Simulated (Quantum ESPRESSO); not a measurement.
# Bilayer AB-type graphene: surface electronic structure, part 3 of 7

Aim: the bands that angle-resolved photoemission would see on bilayer AB-type graphene, and the vacuum level.

What experiments report for this system:
- Band energy, crossing of 2p-pi and 2p-sigma bands, below Fermi level: 5.8 eV (UPS, He I; as-grown CVD bilayer on CuNi(111); UPS peak, not momentum resolved; band crossing assigned from literature; bilayer on metal substrate). “Chemically Induced Transformation of CVD-Grown Bilayer Graphene into Single Layer Diamond”, 2019, arxiv:1901.02131.
- Core-level shift, C 1s shift of bilayer relative to monolayer: -160 meV (synchrotron scanning photoelectron microscopy; exfoliated bilayer against CVD monolayer, both suspended; Difference of binding energies from different spots; lay 1L value has 0.05 eV uncertainty). “Intrinsic core level photoemission of suspended graphene”, 2018, arxiv:1807.11870.
- Band energy, splitting of the two pi bands at M, lower two branches (uncovered regions): 0.38 eV (ARPES; bilayer graphene on SiC half covered by 1H-TaSe2; 10 K; Lower two branches in a spectrum showing two sets of pi bands; assigned by comparison with as-grown graphene; doped by SiC substrate). “Controlling structure and interfacial interaction of monolayer TaSe2 on bilayer graphene”, 2024, pmc:11018566.

Quantum ESPRESSO 7.5; DFT, PBEsol, plane waves, ultrasoft GBRV pseudopotentials, scalar-relativistic.

So far, gap on the k-mesh (eV): step 2 (the crystal that the slab is cut from) 0.474.

### Step 4. Self-consistent run

The self-consistent run comes first.

scf.in reads:

```
&control
  calculation = 'scf'
  prefix = 'pes'
  outdir = './tmp'
  pseudo_dir = './pp'
  tprnfor = .true.
/
&system
  ibrav = 0
  nat = 4
  ntyp = 1
  ecutwfc = 40.0
  ecutrho = 200.0
  occupations = 'smearing'
  nbnd = 16
  smearing = 'fd'
  degauss = 0.00367
/
&electrons
  conv_thr = 2.4e-08
  mixing_beta = 0.3
  electron_maxstep = 120
  mixing_mode = 'local-TF'
/
ATOMIC_SPECIES
C 12.0110 c_pbesol_v1.2.uspp.F.UPF
CELL_PARAMETERS angstrom
 2.458474190 0.000084940 0.000000000
 1.229200330 2.129122330 0.000000000
 0.000000000 0.000000000 18.503481880
ATOMIC_POSITIONS crystal
C 0.185049640 0.185049720 0.594615130
C 0.518411000 0.518410910 0.594597080
C 0.509189750 0.509189870 0.405402920
C 0.842551320 0.842551210 0.405384860
K_POINTS automatic
18 18 1 0 0 0
```

Launch:

```console
OMP_NUM_THREADS=1 mpirun -n 4 pw.x -nk 4 -in scf.in > scf.out
```

Output:

```text
[banner, memory and clock lines left out]
Program PWSCF v.7.5 starts

          URL

     G-vector sticks info

     bravais-lattice index     =            0
     lattice parameter (alat)  =       4.6458  a.u.
     unit-cell volume          =     653.5934 (a.u.)^3
     number of atoms/cell      =            4
     number of atomic types    =            1
     number of electrons       =        16.00
     number of Kohn-Sham states=           16
     kinetic-energy cutoff     =      40.0000  Ry
     charge density cutoff     =     200.0000  Ry
     scf convergence threshold =      2.4E-08
     mixing beta               =       0.3000
     number of iterations used =            8  local-TF  mixing
     Exchange-correlation= SLA  PW   PSX  PSC
                           (   1   4  10   8   0   0   0)

     celldm(1)=   4.645843  celldm(2)=   0.000000  celldm(3)=   0.000000
     celldm(4)=   0.000000  celldm(5)=   0.000000  celldm(6)=   0.000000

     crystal axes: (cart. coord. in units of alat)
               a(1) = (   1.000000   0.000035   0.000000 )
               a(2) = (   0.499985   0.866034   0.000000 )
               a(3) = (   0.000000   0.000000   7.526409 )

     reciprocal axes: (cart. coord. in units 2 pi/alat)
               b(1) = (  1.000020 -0.577339  0.000000 )
               b(2) = ( -0.000040  1.154712  0.000000 )
               b(3) = (  0.000000  0.000000  0.132865 )

     PseudoPot. # 1 for C  read from file:
     ./pp/c_pbesol_v1.2.uspp.F.UPF
     Pseudo is Ultrasoft + core correction, Zval =  4.0
     Generated by new atomic code, or converted to UPF format
     Using radial grid of  721 points,  4 beta functions with:
                l(1) =   0
                l(2) =   0
                l(3) =   1
                l(4) =   1
     Q(r) pseudized with  8 coefficients,  rinner =    1.100   1.100   1.100

     atomic species   valence    mass     pseudopotential
     C                 4.00    12.01100     C ( 1.00)

     No symmetry found

   Cartesian axes

     site n.     atom                  positions (alat units)
         1        C      tau(   1) = (   0.2775717   0.1602657   4.4753166  )
         2        C      tau(   2) = (   0.7776087   0.4489794   4.4751807  )
         3        C      tau(   3) = (   0.7637771   0.4409934   3.0512281  )
         4        C      tau(   4) = (   1.2638143   0.7297071   3.0510922  )

     number of k points=   164  Fermi-Dirac smearing, width (Ry)=  0.0037

     Number of k-points >= 100: set verbosity='high' to print them.

     Dense  grid:    31297 G-vectors     FFT dimensions: (  24,  24, 160)

     Smooth grid:    22473 G-vectors     FFT dimensions: (  20,  20, 144)

     Initial potential from superposition of free atoms

     starting charge      15.9998, renormalised to      16.0000

     negative rho (up, down):  3.228E-04 0.000E+00
     Starting wfcs are   16 randomized atomic wfcs

     per-process dynamical memory:    48.2 Mb

     Self-consistent Calculation

     iteration #  1     ecut=    40.00 Ry     beta= 0.30
     Davidson diagonalization with overlap
     ethr =  1.00E-02,  avg # of iterations =  6.4

     negative rho (up, down):  3.254E-06 0.000E+00

     total energy              =     -46.01530823 Ry
     estimated scf accuracy    <       0.39600431 Ry

     iteration #  2     ecut=    40.00 Ry     beta= 0.30
     Davidson diagonalization with overlap
     ethr =  2.48E-03,  avg # of iterations =  1.8

     negative rho (up, down):  9.381E-08 0.000E+00

     total energy              =     -45.86642089 Ry
     estimated scf accuracy    <       0.25586802 Ry

     iteration #  3     ecut=    40.00 Ry     beta= 0.30
     Davidson diagonalization with overlap
     ethr =  1.60E-03,  avg # of iterations =  4.2

     total energy              =     -45.90534443 Ry
     estimated scf accuracy    <       0.01495379 Ry

     iteration #  4     ecut=    40.00 Ry     beta= 0.30
     Davidson diagonalization with overlap
     ethr =  9.35E-05,  avg # of iterations =  7.0

     total energy              =     -45.90099365 Ry
     estimated scf accuracy    <       0.01604881 Ry

     iteration #  5     ecut=    40.00 Ry     beta= 0.30
     Davidson diagonalization with overlap
     ethr =  9.35E-05,  avg # of iterations =  3.3

     negative rho (up, down):  2.661E-03 0.000E+00

     total energy              =     -45.90247397 Ry
     estimated scf accuracy    <       0.00544769 Ry

     iteration #  6     ecut=    40.00 Ry     beta= 0.30
     Davidson diagonalization with overlap
     ethr =  3.40E-05,  avg # of iterations =  6.1

     negative rho (up, down):  7.594E-03 0.000E+00

     total energy              =     -45.89704998 Ry
     estimated scf accuracy    <       0.01649642 Ry

     iteration #  7     ecut=    40.00 Ry     beta= 0.30
     Davidson diagonalization with overlap
     ethr =  3.40E-05,  avg # of iterations =  2.3

     negative rho (up, down):  8.511E-03 0.000E+00

     total energy              =     -45.90061379 Ry
     estimated scf accuracy    <       0.00323913 Ry

     iteration #  8     ecut=    40.00 Ry     beta= 0.30
     Davidson diagonalization with overlap
     ethr =  2.02E-05,  avg # of iterations =  4.6

     negative rho (up, down):  7.437E-03 0.000E+00

     total energy              =     -45.90032898 Ry
     estimated scf accuracy    <       0.00242066 Ry

     iteration #  9     ecut=    40.00 Ry     beta= 0.30
     Davidson diagonalization with overlap
     ethr =  1.51E-05,  avg # of iterations =  2.0

     negative rho (up, down):  1.053E-03 0.000E+00

     total energy              =     -45.89961206 Ry
     estimated scf accuracy    <       0.00150145 Ry

     iteration # 10     ecut=    40.00 Ry     beta= 0.30
     Davidson diagonalization with overlap
     ethr =  9.38E-06,  avg # of iterations =  4.7

     negative rho (up, down):  6.096E-04 0.000E+00

     total energy              =     -45.89971570 Ry
     estimated scf accuracy    <       0.00006696 Ry

     iteration # 11     ecut=    40.00 Ry     beta= 0.30
     Davidson diagonalization with overlap
     ethr =  4.19E-07,  avg # of iterations =  3.8

     negative rho (up, down):  1.654E-04 0.000E+00

     total energy              =     -45.89972515 Ry
     estimated scf accuracy    <       0.00003580 Ry

     iteration # 12     ecut=    40.00 Ry     beta= 0.30
     Davidson diagonalization with overlap
     ethr =  2.24E-07,  avg # of iterations =  5.0

     negative rho (up, down):  1.158E-04 0.000E+00

     total energy              =     -45.89973021 Ry
     estimated scf accuracy    <       0.00000038 Ry

     iteration # 13     ecut=    40.00 Ry     beta= 0.30
     Davidson diagonalization with overlap
     ethr =  2.39E-09,  avg # of iterations =  3.8

     negative rho (up, down):  1.120E-04 0.000E+00

     total energy              =     -45.89973024 Ry
     estimated scf accuracy    <       0.00000017 Ry

     iteration # 14     ecut=    40.00 Ry     beta= 0.30
     Davidson diagonalization with overlap
     ethr =  1.04E-09,  avg # of iterations =  1.4

     negative rho (up, down):  1.170E-04 0.000E+00

     End of self-consistent calculation

     Number of k-points >= 100: set verbosity='high' to print the bands.

     the Fermi energy is    -0.2169 ev

!    total energy              =     -45.89973023 Ry
     estimated scf accuracy    <       0.00000002 Ry
     smearing contrib. (-TS)   =      -0.00006527 Ry
     internal energy E=F+TS    =     -45.89966496 Ry

     The total energy is F=E-TS. E is the sum of the following terms:
     one-electron contribution =    -453.03827533 Ry
     hartree contribution      =     230.16868518 Ry
     xc contribution           =     -14.43055901 Ry
     ewald contribution        =     191.40048419 Ry

     convergence has been achieved in  14 iterations

     negative rho (up, down):  1.170E-04 0.000E+00

     Forces acting on atoms (cartesian axes, Ry/au):

     atom    1 type  1   force =     0.00021805    0.00012535    0.00029054
     atom    2 type  1   force =    -0.00023767   -0.00013667    0.00026389
     atom    3 type  1   force =     0.00024042    0.00013811   -0.00026360
     atom    4 type  1   force =    -0.00022079   -0.00012680   -0.00029083

     Total force =     0.000767     Total SCF correction =     0.000253
     SCF correction compared to forces is large: reduce conv_thr to get better values

     XML data file, charge density, pseudopotentials, collected wavefunctions

                                        0.00s GPU  (    2818 calls)
```

It took 32 s on 4 MPI ranks of Arm Neoverse V1, shared host; 2.1 min of CPU time.

Numbers from this step:

```yaml
free_energy: -624.4976 eV
fermi_energy: -0.2169 eV
```

### Step 5. Planar potential and vacuum level

pp.x writes the bare plus Hartree potential and average.x takes its planar mean, whose flat part in the vacuum is the vacuum level.

pp.in reads:

```
&inputpp
  prefix = 'pes'
  outdir = './tmp'
  filplot = 'v.dat'
  plot_num = 11
/
```

average.in reads:

```
1
v.dat
1.0
400
3
3.779
```

Launch:

```console
OMP_NUM_THREADS=1 pp.x -in pp.in > pp.out
OMP_NUM_THREADS=1 average.x < average.in > average.out
```

Output:

```text
[banner, memory and clock lines left out]
Program POST-PROC v.7.5 starts

          URL

     ./tmp/pes.save/

     IMPORTANT: XC functional enforced from input :
     Exchange-correlation= PBESOL
                           (   1   4  10   8   0   0   0)
     Any further DFT definition will be discarded
     Please, verify this is what you really want

     G-vector sticks info

     negative rho (up, down):  1.170E-04 0.000E+00

     Calling punch_plot, plot_num =  11
     Writing data to file  v.dat
     Message from routine chdens:
     namelist plot not found or invalid, exiting
```

The job ended after 1.2 s (1 MPI rank).

This step gave:

- work function, upper face: 4.331 eV
- work function, lower face: 4.331 eV

From the Fermi level. Table of planar mean, electrostatic potential by z:

z (Å), planar mean, electrostatic potential (eV) and a bar from the least value:
```
        0        4.3 ##############################
        1        4.3 ##############################
        2        4.3 ##############################
        3        4.3 ##############################
        4        4.3 ##############################
        5        4.3 ##############################
        6        3.9 ##############################
        7       -9.0 ##################
        8       -9.1 ##################
        9        3.9 ##############################
       10        2.0 ############################
       11      -28.8 
       12        1.9 ############################
       13        4.3 ##############################
       14        4.3 ##############################
       15        4.3 ##############################
       16        4.3 ##############################
       17        4.3 ##############################
       18        4.3 ##############################
```

(Continued in part 4 of 7.)

[Logs are printed without paths, hosts, clocks, repeated set-up lines and the standing remarks that a program may print on its own settings, such as how far it seeks lower states.]

[Hosts, paths, dates, database ids (printed as entryN), source tags and the programs' standing remarks are cut or masked in the printed files.]

[Maps of the electrostatic potential energy from the unnamed code leave out the sawtooth potential of an applied field or a dipole correction, so their vacuum need not be flat; work functions include it.]
